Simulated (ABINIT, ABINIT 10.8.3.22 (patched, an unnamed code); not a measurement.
## A GW chain in ABINIT: GaN (F-43m)

Wanted: ground state, empty states, screening and self-energy for GaN (F-43m).

Program: ABINIT 10.8.3.22 (patched build). Level of theory: LDA and many-body steps on it, plane waves. Results are calculated unless marked as measured.

**The experiments to reproduce.**

- Gap 3.23 eV: absorption onset (direct gap at Gamma) of unexcited film, from imaginary part of dielectric function; spectroscopic ellipsometry (steady-state reference of time-resolved measurement); 300 K; film on 3C-SiC/Si(001) (“Femtosecond pump-probe absorption edge spectroscopy of cubic GaN”, 2022, arxiv:2206.02223).

## (1) Starting point

It takes space group F-43m (No. 216, cubic). The conventional cell has a = 4.507 Å, b = 4.507 Å, c = 4.507 Å, α = 90.00°, β = 90.00°, γ = 90.00°. Nearest to Ga lie 4 N at 1.95 Å. Nearest to N lie 4 Ga at 1.95 Å. Farther neighbours and most contacts between anions are not listed.

The cell and positions are those that the Materials Project relaxed with its own functionals (PBE, PBE+U or r2SCAN), kept fixed. This is not the form that GaN usually takes at ambient conditions.

## (2) Ground state

This step: ABINIT 10.8.3.22 (patched build); DFT, LDA, plane waves, norm-conserving pseudopotentials.

The ground-state density comes first.

run.abi reads:

```
acell 3*1.0 Angstrom
rprim 
  0.000000000000 2.253500607500 2.253500607500
  2.253500607500 0.000000000000 2.253500607500
  2.253500607500 2.253500607500 0.000000000000
ntypat 2
znucl 31 7
natom 2
typat 1 2
xred 
  0.000000000000 0.000000000000 0.000000000000
  0.750000000000 0.750000000000 0.750000000000
pp_dirpath "pseudos"
pseudos "Ga.upf, N.upf"
ecut 36
ngkpt 8 8 8
nshiftk 1
shiftk 0 0 0
kptopt 1
chksymbreak 0
nband 14
occopt 1
tolvrs 1e-10
nstep 60
prtwf 0
optforces 0
optstress 0
indata_prefix "in"
outdata_prefix "out"
tmpdata_prefix "tmp"
```

Run with:

```sh
$ abinit run.abi > log
```

Numbers of over 12 decimals in the logs are rounded to 6 here.

What it wrote:

```text
.Version 10.8.3.22 of ABINIT. v10.8.2 released Aug 2026.

 Symmetries : space group F-4 3 m (#216); Bravais cF (face-center cubic)
================================================================================
 Values of the parameters that define the memory need of the present run
     intxc =       0    ionmov =       0      iscf =       7    lmnmax =       6
     lnmax =       6     mgfft =      36  mpssoang =       3    mqgrid =    3001
     natom =       2  nloc_mem =       1    nspden =       1   nspinor =       1
    nsppol =       1      nsym =      24    n1xccc =    2501    ntypat =       2
    occopt =       1   xclevel =       1
-    mband =          14        mffmem =           1         mkmem =          29
       mpw =        1612          nfft =       46656          nkpt =          29
================================================================================
  Rough estimation (10% accuracy) of disk space for files :
================================================================================

--------------------------------------------------------------------------------
------------- Echo of variables that govern the present computation ------------
--------------------------------------------------------------------------------
 -outvars: echo values of preprocessed input variables --------
            acell      1.8897261259E+00  1.8897261259E+00  1.8897261259E+00 Bohr

      chksymbreak           0
             ecut      3.60000000E+01 Hartree
-          fftalg         112

              ixc       -1012
              kpt      0.00000000E+00  0.00000000E+00  0.00000000E+00
                       1.25000000E-01  0.00000000E+00  0.00000000E+00
                       2.50000000E-01  0.00000000E+00  0.00000000E+00
                       3.75000000E-01  0.00000000E+00  0.00000000E+00
                       5.00000000E-01  0.00000000E+00  0.00000000E+00
                       1.25000000E-01  1.25000000E-01  0.00000000E+00
                       2.50000000E-01  1.25000000E-01  0.00000000E+00
                       3.75000000E-01  1.25000000E-01  0.00000000E+00
                       5.00000000E-01  1.25000000E-01  0.00000000E+00
   [... 18 further rows ...]
                      -3.75000000E-01  5.00000000E-01  1.25000000E-01
                      -2.50000000E-01  5.00000000E-01  2.50000000E-01
         kptrlatt        8    0    0      0    8    0      0    0    8
          kptrlen      4.81794160E+01
P           mkmem          29
            natom           2
            nband          14
            ngfft          36      36      36
             nkpt          29
            nstep          60
             nsym          24
           ntypat           2
              occ      2.000000  2.000000  2.000000  2.000000  2.000000  2.000000
                       2.000000  2.000000  2.000000  0.000000  0.000000  0.000000
                       0.000000  0.000000
        optforces           0
        optstress           0
            prtwf           0
            rprim      0.0000000000E+00  2.2535006075E+00  2.2535006075E+00
[...]
spgroup         216

           tolvrs      1.00000000E-10

             xred      0.0000000000E+00  0.0000000000E+00  0.0000000000E+00
[...]
znucl       31.00000    7.00000

================================================================================

 chkinp: Checking input parameters for consistency.

================================================================================
== DATASET  1 ==================================================================
-   mpi_nproc: 1, omp_nthreads: -1 (-1 if OMP is not activated)

--- !DatasetInfo
iteration_state: {dtset: 1, }
dimensions: {natom: 2, nkpt: 29, mband: 14, nsppol: 1, nspinor: 1, nspden: 1, mpw: 1612, }
cutoff_energies: {ecut:  36.0, pawecutdg:  -1.0, }
electrons: {nelect:   1.80000000E+01, charge:   0.00000000E+00, occopt:   1.00000000E+00, tsmear:   1.00000000E-02, }

 Real(R)+Recip(G) space primitive vectors, cartesian coordinates (Bohr,Bohr^-1):
 R(1)=  0.0000000  4.2584990  4.2584990  G(1)= -0.1174123  0.1174123  0.1174123
 R(2)=  4.2584990  0.0000000  4.2584990  G(2)=  0.1174123 -0.1174123  0.1174123
 R(3)=  4.2584990  4.2584990  0.0000000  G(3)=  0.1174123  0.1174123 -0.1174123
 Unit cell volume ucvol=  1.5445417E+02 bohr^3
 Angles (23,13,12)=  6.00000000E+01  6.00000000E+01  6.00000000E+01 degrees

 getcut: wavevector=  0.0000  0.0000  0.0000  ngfft=  36  36  36
         ecut(hartree)=     36.000   => boxcut(ratio)=   2.21317

 getcut : COMMENT -
  Note that boxcut > 2.2 ; recall that boxcut=Gcut(box)/Gcut(sphere) = 2
  is sufficient for exact treatment of convolution.
  Such a large boxcut is a waste : you could raise ecut
  e.g. ecut=   44.083054 Hartrees makes boxcut=2

--- Pseudopotential description ------------------------------------------------
- Ga Generated using ONCVPSP code by D. R. Hamann
- 31.00000  13.00000  180309                  znucl, zion, pspdat
12 -1012 2 -1 1858                            pspcod,pspxc,lmax,lloc,mmax
     nproj     2     2     2
  pspatm : epsatm=   24.58383104
         --- l  ekb(1:nproj) -->
[...]
pspatm: atomic psp has been read  and splines computed

- N Generated using ONCVPSP code by D. R. Hamann
-  7.00000   5.00000  180309                  znucl, zion, pspdat
12 -1012 1 -1 1058                            pspcod,pspxc,lmax,lloc,mmax
     nproj     2     2     0
  pspatm : epsatm=    5.30777321
         --- l  ekb(1:nproj) -->
[...]
1   -4.361519   -1.032581
 pspatm: atomic psp has been read  and splines computed

   5.38048876E+02                                ecore*ucvol(ha*bohr**3)
--------------------------------------------------------------------------------

_setup2: Arith. and geom. avg. npw (full set) are    1592.775    1592.755

================================================================================

--- !BeginCycle
iteration_state: {dtset: 1, }
solver: {iscf: 7, nstep: 60, nline: 4, wfoptalg: 0, }
tolerances: {tolvrs: 1.00E-10, }

     iter   Etot(hartree)      deltaE(h)  residm     vres2
 ETOT  1  -86.269676341680    -8.627E+01 5.952E-01 6.719E+02
 ETOT  2  -86.622978041505    -3.533E-01 2.056E-02 6.857E+02
 ETOT  3  -86.773032725535    -1.501E-01 4.279E-03 1.579E+00
 ETOT  4  -86.773272448811    -2.397E-04 1.399E-03 2.150E-01
 ETOT  5  -86.773319194005    -4.675E-05 5.139E-04 1.504E-02
 ETOT  6  -86.773321858481    -2.664E-06 2.783E-04 1.304E-04
 ETOT  7  -86.773321874815    -1.633E-08 9.612E-05 6.766E-06
 ETOT  8  -86.773321876576    -1.761E-09 5.074E-05 1.568E-07
 ETOT  9  -86.773321876619    -4.350E-11 1.745E-05 5.350E-10
 ETOT 10  -86.773321876621    -1.435E-12 9.169E-06 8.407E-11

 At SCF step   10       vres2   =  8.41E-11 < tolvrs=  1.00E-10 =>converged.

--- !ResultsGS
iteration_state: {dtset: 1, }
comment   : Summary of ground state results
lattice_vectors:
- [  0.0000000,   4.2584990,   4.2584990, ]
- [  4.2584990,   0.0000000,   4.2584990, ]
- [  4.2584990,   4.2584990,   0.0000000, ]
lattice_lengths: [   6.02243,    6.02243,    6.02243, ]
lattice_angles: [ 60.000,  60.000,  60.000, ] # degrees, (23, 13, 12)
lattice_volume:   1.5445417E+02
convergence: {deltae: -1.435E-12, res2:  8.407E-11, residm:  9.169E-06, diffor:  0.000E+00, }
etotal    :  -8.67733219E+01
entropy   :   0.00000000E+00
fermie    :   1.82122820E-01
cartesian_stress_tensor: null
pressure_GPa: null
xred      :
- [  0.0000E+00,   0.0000E+00,   0.0000E+00, Ga]
- [  7.5000E-01,   7.5000E-01,   7.5000E-01,  N]
cartesian_forces: null
force_length_stats: {min: null, max: null, mean: null, }

 Integrated electronic density in atomic spheres:
 ------------------------------------------------
 Atom  Sphere_radius  Integrated_density
    1        2.00000         10.89766627
    2        2.00000          5.19294986
================================================================================

 ----iterations are completed or convergence reached----

 Mean square residual over all n,k,spin=   38.760E-09; max=  91.692E-07
 reduced coordinates (array xred) for    2 atoms
       0.000000000000      0.000000000000      0.000000000000
       0.750000000000      0.750000000000      0.750000000000
 rms dE/dt=  0.0000E+00; max dE/dt=  0.0000E+00; dE/dt below (all hartree)
    1       0.000000000000      0.000000000000      0.000000000000
    2       0.000000000000      0.000000000000      0.000000000000

 cartesian coordinates (angstrom) at end:
    1      0.000000     0.000000     0.000000
    2      3.380251     3.380251     3.380251
 length scales=  1.889726125908  1.889726125908  1.889726125908 bohr
              =  1.000000000000  1.000000000000  1.000000000000 angstroms
 prteigrs : about to open file out_EIG
 Fermi (or HOMO) energy (hartree) =   0.18212   Average Vxc (hartree)=  -0.44850
 Eigenvalues (hartree) for nkpt=  29  k points:
 kpt#   1, nband= 14, wtk=  0.00195, kpt=  0.0000  0.0000  0.0000 (reduced coord)
  -0.39795   -0.31915   -0.31915   -0.31915   -0.30775   -0.30775    0.18212    0.18212
   0.18212    0.24715    0.55535    0.55535    0.55535    0.81792
 prteigrs : prtvol=0 or 1, do not print more k-points.

--- !EnergyTerms
iteration_state     : {dtset: 1, }
comment             : Components of total free energy in Hartree
kinetic             :  6.99317519623310E+01
hartree             :  2.17732908035196E+01
xc                  : -2.36601916511532E+01
Ewald energy        : -5.83371585177303E+01
psp_core            :  3.48355035493719E+00
local_psp           : -6.06394422649963E+01
non_local_psp       : -3.93251225635286E+01
total_energy        : -8.67733218766206E+01
total_energy_eV     : -2.36122237743156E+03
band_energy         : -3.36024241435550E+00

== END DATASET(S) ==============================================================
================================================================================

 -outvars: echo values of variables after computation  --------
           etotal     -8.6773321877E+01
            nband          14
             nkpt          29
          spgroup         216
 [... the other variables as echoed above ...]

 Calculation completed.
```

It took 44 s on 1 MPI rank of Arm Neoverse N1, shared host; peak memory 0.07 GiB.

Numbers from this step:

```yaml
total_energy: -2361.2224 eV
gap: 1.770 eV
k_of_the_valence_top: 0, 0, 0
k_of_the_conduction_bottom: 0, 0, 0
least_direct_gap: 1.770 eV
```

The gap is direct, at Γ.

[end of part 1 of 3]

[Paths, hosts, dates, memory and timing lines, banners, echoed tables and standing remarks are left out of the program output.]

[Logs are printed without paths, hosts, clocks, repeated set-up lines and the standing remarks that a program may print on its own settings, such as how far it seeks lower states.]

[Runs of the session that timed out or met a known fault of the program may be left out.]

[Hosts, paths, dates, database ids (printed as entryN), source tags and the programs' standing remarks are cut or masked in the printed files.]

[G0W0 gaps are taken among the corrected bands and points alone; a level outside them can change the order at an edge.]

[Where the unnamed code stands beside ABINIT at settings called matched, ABINIT's density can come from a denser mesh and the files from another edition; pairs whose starting gaps differed by over 0.03 eV were left out, so agreement reads better than it is.]
